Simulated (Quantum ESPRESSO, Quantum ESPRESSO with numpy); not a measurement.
# CsI: Seebeck coefficient, 300 K against p-type doping, fitted and tested on a withheld row

System: CsI, 1 Cs and 1 I in the cell, space group Pm-3m. Cell as run: a = 4.567, b = 4.567, c = 4.567 Å, angles 90.0, 90.0, 90.0°, 2 atoms. From the study “Carriers in CsI”.

Method: DFT PBE, scalar-relativistic, plane waves, PseudoDojo norm-conserving pseudopotentials, table sr-pbe-0.4.1-standard (Quantum ESPRESSO 7.5). Settings shared by all rows: cutoff 70 Ry. At 300 K and 1e18 cm⁻³ the holes give a Lorenz number of 2.23e-8 V²/K², against 1.86e-8 for one parabolic band: non-parabolic or further bands raise it, and so does an edge that the interpolation resolves poorly, so the value is rough. Semilocal functionals usually give gaps that are too small, and light masses that are too light along with them. Spin–orbit coupling is left out, which can shift and split bands of the heavier elements.

Mean of the diagonal.

The table, with one value held back:

| p-type doping (cm⁻³) | Seebeck coefficient, 300 K (μV/K) |
| --- | --- |
| 1.000e17 | 878.5 |
| 1.000e18 | 680.2 |
| 3.000e18 | 585.7 |
| 1.000e19 | 482.6 |
| 3.000e19 | ? |
| 1.000e20 | 291.7 |
| 3.000e20 | 212.2 |
| 1.000e21 | 146.3 |

**Question.** What Seebeck coefficient, 300 K should the row at p-type doping = 3.000e19 cm⁻³ hold? Fit a suitable law to the other rows.

**Law.** For a non-degenerate semiconductor the Seebeck coefficient moves by (k/e) ln 10 = 198 μV/K for each decade of carriers, a straight line in log10 n. Only rows with |S| over 200 μV/K (a picked bound, near the onset of degeneracy) and past any maximum of |S| are used. In symbols, S = c0 + c1 log10 n, with Seebeck coefficient, 300 K in μV/K.

**Fit.** Least squares on 6 rows: the means are 18.8257 for log10 n and 521.817 for the value; the sums about the means are Sxx = 8.27271 and Sxy = -1592.58. So c1 = Sxy/Sxx = -192.51 and c0 = 521.817 − c1 × 18.8257 = 4145.95.

| p-type doping (cm⁻³) | log10 n | computed | fit | computed − fit |
| --- | --- | --- | --- | --- |
| 1.000e17 | 17 | 878.5 | 873.28 | 5.22 |
| 1.000e18 | 18 | 680.2 | 680.77 | -0.57 |
| 3.000e18 | 18.477 | 585.7 | 588.94 | -3.24 |
| 1.000e19 | 19 | 482.6 | 488.26 | -5.66 |
| 1.000e20 | 20 | 291.7 | 295.75 | -4.05 |
| 3.000e20 | 20.477 | 212.2 | 203.92 | 8.28 |

The slope is -193 μV/K a decade, 97 % of the non-degenerate 198.

**Prediction.** At p-type doping = 3.000e19 cm⁻³, log10 n = 19.477, so the law predicts 396.43 μV/K. The computed value is 389.6 μV/K, 6.83 below the prediction (1.7 % of it). The row lies between fitted rows, so this is an interpolation. The miss is 1.3 times the rms residual of the fit, 5.08.

Measured cost of this study's runs, whether or not they are used above (Quantum ESPRESSO's pw.x, PBE, CsI, 2 atoms, cutoff 70 Ry), all on 4 MPI ranks of Arm Neoverse V1, shared host:

| run | k-mesh | dense mesh | wall time |
| --- | --- | --- | --- |
| SCF | 4×4×4 | – | 4.5 s |
| SCF | 6×6×6 | – | 9.3 s |
| states at fixed density | 14×14×14 | 14×14×14 | 56 s |
| bands at fixed density | – | – | 95 s |

Each time is that of one step. Some steps read the files of earlier runs, which need not all be listed here.

[Hosts, paths, dates, database ids (printed as entryN), source tags and the programs' standing remarks are cut or masked in the printed files.]
